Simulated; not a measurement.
## Decaying states in the gap of HCl

Wanted: the complex bands of HCl across its gap.

Program: an electronic-structure code. Level of theory: PBE DFT, plane waves, PAW files, in the first sound run; inputs show where later runs differ. Results are calculated unless marked as measured.

Most raw output is cut from this account.

## (1) Set-up

Symmetry: Imm2, No. 44, orthorhombic system. The conventional cell has a = 4.251 Å, b = 5.748 Å, c = 4.344 Å, α = 90.00°, β = 90.00°, γ = 90.00°. H has 1 Cl at 1.28 Å nearest. Nearest to Cl lie 1 H at 1.28 Å. Farther neighbours and most contacts between anions are not listed.

## (2) The bulk crystal and its band edges

The energy window and the wavevectors of the next steps follow from the band edges, so these are searched first, off the mesh as well.

input.yaml

```yaml
crystal:
  lattice:
    - [-2.125369, 2.874181, 2.171904]
    - [2.125369, -2.874181, 2.171904]
    - [2.125369, 2.874181, -2.171904]
  atoms:
    - { symbol: H, position: [0.686524, 0.686524, 0.0] }
    - { symbol: Cl, position: [0.981476, 0.981476, 0.0] }
kpoints:
  mp_grid: { grid: [7, 7, 7] }
  band_path: { path: [VBM, CBM], npoints: 30 }
scf:
  occupations: { method: fixed }
hamiltonian:
  xc: pbe
output:
  eigenvalues: true
```

On the command line:

```
dft run input.yaml --threads 2 --pin off --max-ram 4096MiB --backend cpu --events-out ev --progress --plain --runs-dir out
```

It took 5 s on 2 threads of Intel Xeon Platinum 8488C (Sapphire Rapids), shared host; peak memory 0.35 GiB.

This step gave:

```yaml
free_energy: -1096.2754 eV
fermi_energy: -3.267 eV
gap_on_the_k_mesh: 5.149 eV
gap_on_path: 5.149 eV, by band count; negative where bands overlap
direct_gap_on_path: 5.149 eV
edge_places_on_path: 0, 0 1/A along the path
```

Levels at VBM (eV): -3.78, -0.01, 0.00, 5.15.

The searched edges give 5.15 eV, as on the mesh.

## (3) Complex bands, plane (001), k-mesh 10×10×10

This step: PBE DFT, plane waves, PAW files; complex bands by layer matching along the plane's normal.

The same crystal is laid in a cell whose first two vectors span the (001) plane (indices of the standard conventional cell, whose axes can be ordered otherwise than in the bulk input). At fixed energy and wavevector in the plane the solver finds all kz, real and complex. A few wavevectors are listed, (0, 0) and (0.5, 0) in units of the plane's reciprocal vectors; the slowest state needn't be among them.

input.yaml

```yaml
crystal:
  lattice:
    - [4.250738, 0.0, 0.0]
    - [0.0, 5.748362, 0.0]
    - [2.125369, 2.874181, 2.171904]
  atoms:
    - { symbol: H, position: [0.313476, 0.313476, 0.373048] }
    - { symbol: Cl, position: [0.018524, 0.018524, 0.962952] }
kpoints:
  mp_grid: { grid: [10, 10, 10] }
scf:
  occupations: { method: fixed }
hamiltonian:
  xc: pbe
output:
  eigenvalues: true
  transmission:
    leads: [[0, 0]]
    kpoints: [[0.0, 0.0], [0.5, 0.0]]
    e_range: [-1.0, 6.15]
    de: 0.14
```

Wall time 27 s (2 threads); peak memory 0.54 GiB.

This step gave:

- level to which the leads are filled: 2.574 eV from the Fermi level
- decay constant at the filling level, zone centre: 0.4616 Å⁻¹
- decay constant at the filling level, slowest listed point: 0.4616 Å⁻¹

K parallel (0, 0); values up to 1.5 1/Å, a degenerate pair printed once or twice; energies at which all values exceed this have no row. Im kz of the slowest decaying states against energy, zero at the highest filled level on the SCF mesh:

```csv
energy (eV),decay 1 (Å⁻¹),decay 2 (Å⁻¹),decay 3 (Å⁻¹),decay 4 (Å⁻¹)
-1.00,0.192,0.556,0.589,0.780
-0.58,0.489,0.561,0.591,1.10
-0.30,0.562,0.591,0.988,1.20
-0.02,0.561,0.589,0.759,1.13
0.12,0.388,0.559,0.587,0.653
0.40,0.555,0.582,0.813,0.831
0.82,0.546,0.573,0.911,0.917
1.10,0.538,0.565,0.939,0.956
1.52,0.523,0.550,0.965,0.994
1.80,0.510,0.538,0.976,1.01
2.22,0.488,0.518,0.984,1.02
2.64,0.462,0.494,0.985,1.03
2.92,0.441,0.476,0.983,1.03
3.34,0.405,0.445,0.976,1.03
3.62,0.378,0.421,0.970,1.03
4.04,0.328,0.380,0.957,1.02
4.32,0.287,0.348,0.946,1.01
4.74,0.205,0.290,0.928,0.996
5.02,0.116,0.240,0.914,0.986
5.44,0.126,0.891,0.957,0.967
5.72,0.874,0.917,0.954,1.01
6.14,0.846,0.855,0.932,0.956
```

K parallel (0.5, 0); values up to 1.5 1/Å, a degenerate pair printed once or twice; energies at which all values exceed this have no row. Im kz of the slowest decaying states against energy, zero at the highest filled level on the SCF mesh:

```csv
energy (eV),decay 1 (Å⁻¹),decay 2 (Å⁻¹),decay 3 (Å⁻¹)
-1.00,0.461,0.733,0.820
-0.72,0.655,0.666,-
-0.44,0.430,0.637,-
-0.30,0.357,0.542,0.629
-0.02,0.619,0.650,0.664
0.26,0.611,0.732,0.757
0.54,0.604,0.775,0.819
0.68,0.600,0.791,0.840
0.96,0.592,0.815,0.873
1.24,0.583,0.831,0.895
1.52,0.573,0.841,0.911
1.66,0.568,0.845,0.916
1.94,0.556,0.848,0.924
2.22,0.543,0.849,0.928
2.50,0.529,0.847,0.929
2.64,0.521,0.845,0.928
2.92,0.505,0.839,0.925
3.20,0.487,0.831,0.920
3.48,0.467,0.821,0.914
3.62,0.456,0.815,0.910
3.90,0.433,0.802,0.900
4.18,0.408,0.787,0.889
4.46,0.379,0.771,0.877
4.60,0.364,0.762,0.870
4.88,0.329,0.743,0.855
5.16,0.288,0.722,0.839
5.44,0.239,0.699,0.821
5.58,0.209,0.686,0.812
5.86,0.126,0.660,0.792
6.14,0.630,0.770,-
```

At the listed wavevectors the last open channel is at -0.02 eV and the next at +5.16 eV on the grid. At +2.64 eV, the grid energy nearest the filling level (the middle of the gap on the SCF mesh), the slowest state at the listed wavevectors decays with κ = 0.462 Å⁻¹, its amplitude falling by e over 2.2 Å. Through 1 nm of this crystal that state's transmission falls by exp(−2 × 0.462 Å⁻¹ × 10 Å) = 9.8e-5.

## (4) Decay over the two-dimensional zone

The listed points could miss the slowest state, so one energy near mid-gap is solved on a mesh of 16×14.

input.yaml, the sections that differ from step 3:

```yaml
output:
  eigenvalues: true
  transmission: { leads: [[0, 0]], kmesh: [16, 14], e_range: [2.57, 2.58], de: 0.05 }
# crystal, kpoints, scf, hamiltonian: as in step 3
```

It took 61 s on 2 threads; peak memory 0.5 GiB; 60 s of CPU time.

This step gave:

- least decay constant on the mesh: 0.4664 Å⁻¹

Slowest decay constant (1/Å; 0 where a channel is open) over k1 and k2. At 2.5700 eV from the Fermi level.

Ten even steps from '0' (0.466) to '9' (0.525):
```
7777778888877777
7777777777777777
8877666555666778
9887654434456788
9987643222346789
9997642101246799
9998642000246899
9997642101246799
9987643222346789
9887654434456788
8877666555666778
7777777777777777
7777778888877777
7777888888888777
```
Columns: k1 (b1) from -0.5 to 0.438; rows upwards: k2 (b2) from -0.5 to 0.429.

The least value on the mesh is 0.466 Å⁻¹ at +2.57 eV. At that energy the listed points give about 0.466 Å⁻¹ by interpolation, so the mesh holds no clearly slower state.

## (5) Decaying states in the gap, plane (010), k-mesh 8×8×8

The same for the (010) plane, at (0, 0) and (0.5, 0), to see how the decay depends on direction.

input.yaml

```yaml
crystal:
  lattice:
    - [4.343808, 0.0, 0.0]
    - [0.0, 4.250738, 0.0]
    - [2.171904, 2.125369, 2.874181]
  atoms:
    - { symbol: H, position: [0.313476, 0.0, 0.0] }
    - { symbol: Cl, position: [0.018524, 0.0, 0.0] }
kpoints:
  mp_grid: { grid: [8, 8, 8] }
scf:
  occupations: { method: fixed }
hamiltonian:
  xc: pbe
output:
  eigenvalues: true
  transmission:
    leads: [[0, 0]]
    kpoints: [[0.0, 0.0], [0.5, 0.0]]
    e_range: [-1.0, 6.15]
    de: 0.14
```

Elapsed: 14 s, on 2 threads; peak memory 0.43 GiB.

Numbers from this step:

```yaml
decay_constant_at_the_filling_level_zone_centre: 0.5041 Å⁻¹
decay_constant_at_the_filling_level_slowest_listed_point: 0.5041 Å⁻¹
```

K parallel (0, 0); values up to 1.5 1/Å, a degenerate pair printed once or twice; energies at which all values exceed this have no row. The Im kz of the slowest decaying states by energy, zero at the highest filled level on the SCF mesh:

```csv
energy (eV),decay 1 (Å⁻¹),decay 2 (Å⁻¹),decay 3 (Å⁻¹),decay 4 (Å⁻¹)
-1.00,0.190,0.762,0.916,1.23
-0.72,0.594,0.930,1.26,-
-0.44,0.250,0.937,1.28,-
-0.16,0.938,1.30,-,-
-0.02,0.938,1.31,-,-
0.12,0.202,0.358,0.937,1.32
0.40,0.332,0.596,0.932,1.34
0.68,0.402,0.724,0.926,1.36
0.96,0.446,0.811,0.917,1.39
1.24,0.475,0.877,0.907,1.38
1.52,0.493,0.895,0.928,1.35
1.80,0.505,0.881,0.971,1.32
2.08,0.510,0.866,1.01,1.29
2.36,0.509,0.849,1.04,1.26
2.78,0.500,0.820,1.08,1.21
3.06,0.488,0.797,1.11,1.18
3.34,0.471,0.772,1.13,1.15
3.62,0.450,0.743,1.11,1.16
3.90,0.422,0.710,1.08,1.19
4.18,0.386,0.671,1.05,1.26
4.46,0.340,0.624,1.01,1.25
4.74,0.274,0.566,0.976,1.24
5.02,0.163,0.490,0.941,1.23
5.30,0.376,0.907,1.22,1.25
5.58,0.0836,0.872,1.20,1.24
5.86,0.160,0.838,1.19,1.22
6.14,0.288,0.804,1.17,1.20
```

K parallel (0.5, 0); values up to 1.5 1/Å, a degenerate pair printed once or twice; energies at which all values exceed this have no row. The Im kz of the slowest decaying states by energy, zero at the highest filled level on the SCF mesh:

```csv
energy (eV),decay 1 (Å⁻¹),decay 2 (Å⁻¹),decay 3 (Å⁻¹),decay 4 (Å⁻¹)
-1.00,0.778,1.23,1.28,-
-0.58,0.560,1.08,1.23,-
-0.30,0.542,0.887,1.20,-
-0.02,0.743,0.824,1.17,-
0.12,0.794,0.947,1.16,-
0.40,0.862,1.05,1.14,-
0.82,0.922,1.11,1.12,-
1.10,0.947,1.09,1.15,-
1.52,0.968,1.06,1.17,-
1.80,0.975,1.04,1.18,-
2.22,0.978,1.02,1.18,-
2.64,0.974,0.994,1.18,-
2.92,0.968,0.977,1.17,-
3.34,0.951,0.954,1.16,-
3.62,0.933,0.943,1.15,-
4.04,0.905,0.922,1.13,-
4.32,0.886,0.906,1.12,-
4.74,0.855,0.879,1.10,-
5.02,0.833,0.859,1.08,-
5.44,0.797,0.826,1.06,-
5.72,0.771,0.802,1.04,1.49
6.14,0.729,0.762,1.01,1.44
```

At the listed wavevectors the last open channel is at -0.02 eV and the next at +5.16 eV on the grid. At +2.64 eV, the grid energy nearest the filling level (the middle of the gap on the SCF mesh), the slowest state at the listed wavevectors decays with κ = 0.504 Å⁻¹, its amplitude falling by e over 2.0 Å; the first such run, plane (001), gave 0.462 Å⁻¹.

## (6) Decaying states in the gap, plane (100), k-mesh 10×10×10

The same for the (100) plane, at (0, 0) and (0.5, 0), to see how the decay depends on direction.

input.yaml

```yaml
crystal:
  lattice:
    - [5.748362, 0.0, 0.0]
    - [0.0, 4.343808, 0.0]
    - [2.874181, 2.171904, 2.125369]
  atoms:
    - { symbol: H, position: [0.0, 0.313476, 0.0] }
    - { symbol: Cl, position: [0.0, 0.018524, 0.0] }
kpoints:
  mp_grid: { grid: [10, 10, 10] }
scf:
  occupations: { method: fixed }
hamiltonian:
  xc: pbe
output:
  eigenvalues: true
  transmission:
    leads: [[0, 0]]
    kpoints: [[0.0, 0.0], [0.5, 0.0]]
    e_range: [-1.0, 6.15]
    de: 0.12
```

Run time: 28 s. Hardware: 2 threads; peak memory 0.57 GiB; 32 s of CPU time.

At the listed wavevectors the last open channel is at -0.04 eV and the next at +5.24 eV on the grid. At +2.60 eV, the grid energy nearest the filling level (the middle of the gap on the SCF mesh), the slowest state at the listed wavevectors decays with κ = 0.494 Å⁻¹, its amplitude falling by e over 2.0 Å; the first such run, plane (001), gave 0.462 Å⁻¹.

## (7) Band edges under strain, k-mesh 10×10×10, strain -0.02

This step: PBE DFT, plane waves, PAW files.

The edges again under strain -0.02, with the ions at fixed fractions.

input.yaml

```yaml
crystal:
  lattice:
    - [4.250738, 0.0, 0.0]
    - [0.0, 5.748362, 0.0]
    - [2.125369, 2.874181, 2.12846592]
  atoms:
    - { symbol: H, position: [0.313476, 0.313476, 0.373048] }
    - { symbol: Cl, position: [0.018524, 0.018524, 0.962952] }
kpoints:
  mp_grid: { grid: [10, 10, 10] }
  band_path: { path: [VBM, CBM], npoints: 30 }
scf:
  occupations: { method: fixed }
hamiltonian:
  xc: pbe
output:
  eigenvalues: true
```

It took 7.8 s on 2 threads; peak memory 0.43 GiB.

Numbers from this step:

- free energy: -1096.2544 eV
- Fermi energy: -3.197 eV
- gap on the k-mesh: 5.289 eV
- gap on path: 5.289 eV, by band count; negative where bands overlap
- direct gap on path: 5.289 eV

Levels at VBM (eV): -3.83, 0.00, 0.00, 5.29.

The searched edges give 5.29 eV, as on the mesh.

## (8) Complex bands under strain, strain -0.02

This step: PBE DFT, plane waves, PAW files; complex bands by layer matching along the plane's normal.

The complex bands of the strained cell.

input.yaml, the sections that differ from step 7:

```yaml
kpoints:
  mp_grid: { grid: [10, 10, 10] }
output:
  eigenvalues: true
  transmission:
    leads: [[0, 0]]
    kpoints: [[0.0, 0.0], [0.5, 0.0]]
    e_range: [-1.0, 6.29]
    de: 0.15
# crystal, scf, hamiltonian: as in step 7
```

Wall time 26 s (2 threads); peak memory 0.54 GiB.

Numbers from this step:

```
level to which the leads are filled                       : 2.644 eV from the Fermi level
decay constant at the filling level, zone centre          : 0.4718 Å⁻¹
decay constant at the filling level, slowest listed point : 0.4718 Å⁻¹
```

K parallel (0, 0); values up to 1.5 1/Å, a degenerate pair printed once or twice; energies at which all values exceed this have no row. Im kz of the slowest decaying states against energy, zero at the highest filled level on the SCF mesh:

```csv
energy (eV),decay 1 (Å⁻¹),decay 2 (Å⁻¹),decay 3 (Å⁻¹),decay 4 (Å⁻¹)
-1.000,0.114,0.555,0.583,0.758
-0.550,0.416,0.561,0.587,1.06
0.050,0.246,0.545,0.560,0.584
0.500,0.555,0.578,0.827,0.842
0.950,0.545,0.567,0.909,0.920
1.550,0.525,0.548,0.952,0.98
2.000,0.505,0.530,0.967,1.00
2.450,0.481,0.508,0.973,1.02
3.050,0.440,0.471,0.970,1.02
3.500,0.402,0.438,0.962,1.02
3.950,0.355,0.399,0.950,1.01
4.550,0.271,0.333,0.927,0.992
5.000,0.173,0.267,0.906,0.976
5.450,0.170,0.882,0.941,0.957
6.050,0.844,0.853,0.927,0.964
```

K parallel (0.5, 0); values up to 1.5 1/Å, a degenerate pair printed once or twice; energies at which all values exceed this have no row. The Im kz of the slowest decaying states by energy, zero at the highest filled level on the SCF mesh:

```csv
energy (eV),decay 1 (Å⁻¹),decay 2 (Å⁻¹),decay 3 (Å⁻¹)
-1.00,0.452,0.711,0.798
-0.70,0.610,0.648,-
-0.25,0.436,0.559,0.619
0.05,0.611,0.668,0.672
0.35,0.604,0.736,0.765
0.65,0.597,0.777,0.822
1.10,0.585,0.814,0.872
1.40,0.576,0.828,0.892
1.70,0.566,0.837,0.906
2.15,0.547,0.841,0.916
2.45,0.533,0.840,0.918
2.75,0.518,0.836,0.918
3.05,0.500,0.829,0.914
3.50,0.471,0.814,0.904
3.80,0.449,0.801,0.896
4.10,0.424,0.787,0.885
4.55,0.381,0.761,0.865
4.85,0.348,0.741,0.850
5.15,0.309,0.719,0.833
5.45,0.263,0.695,0.815
5.90,0.164,0.653,0.783
6.20,0.622,0.760,1.49
```

At the listed wavevectors the last open channel is at -0.10 eV and the next at +5.30 eV on the grid. At +2.60 eV, the grid energy nearest the filling level (the middle of the gap on the SCF mesh), the slowest state at the listed wavevectors decays with κ = 0.472 Å⁻¹, its amplitude falling by e over 2.1 Å; the first such run, plane (001), gave 0.462 Å⁻¹.

## (9) Band edges under strain, k-mesh 10×10×10, strain 0.02

This step: PBE DFT, plane waves, PAW files.

The edges again under strain +0.02, with the ions at fixed fractions.

input.yaml

```yaml
crystal:
  lattice:
    - [4.250738, 0.0, 0.0]
    - [0.0, 5.748362, 0.0]
    - [2.125369, 2.874181, 2.21534208]
  atoms:
    - { symbol: H, position: [0.313476, 0.313476, 0.373048] }
    - { symbol: Cl, position: [0.018524, 0.018524, 0.962952] }
kpoints:
  mp_grid: { grid: [10, 10, 10] }
  band_path: { path: [VBM, CBM], npoints: 30 }
scf:
  occupations: { method: fixed }
hamiltonian:
  xc: pbe
output:
  eigenvalues: true
```

It took 7 s on 2 threads; peak memory 0.44 GiB; 7.5 s of CPU time.

Numbers from this step:

| Item | Value |
| --- | --- |
| free energy | -1096.2755 eV |
| Fermi energy | -3.331 eV |
| gap on the k-mesh | 5.007 eV |
| gap on path | 5.007 eV, by band count; negative where bands overlap |
| direct gap on path | 5.007 eV |

Levels at VBM (eV): -3.73, -0.02, 0.00, 5.01.

The searched edges give 5.01 eV, as on the mesh.

For the gap on path, step 7 gave 5.29 eV; this run, with strain 0.02, gives 5.01 eV. That is -70.4 meV per 1 % of strain between these two points.

(Part 1 of 2 ends here.)

[Logs are printed without paths, hosts, clocks, repeated set-up lines and the standing remarks that a program may print on its own settings, such as how far it seeks lower states.]

[Hosts, paths, dates, database ids (printed as entryN), source tags and the programs' standing remarks are cut or masked in the printed files.]
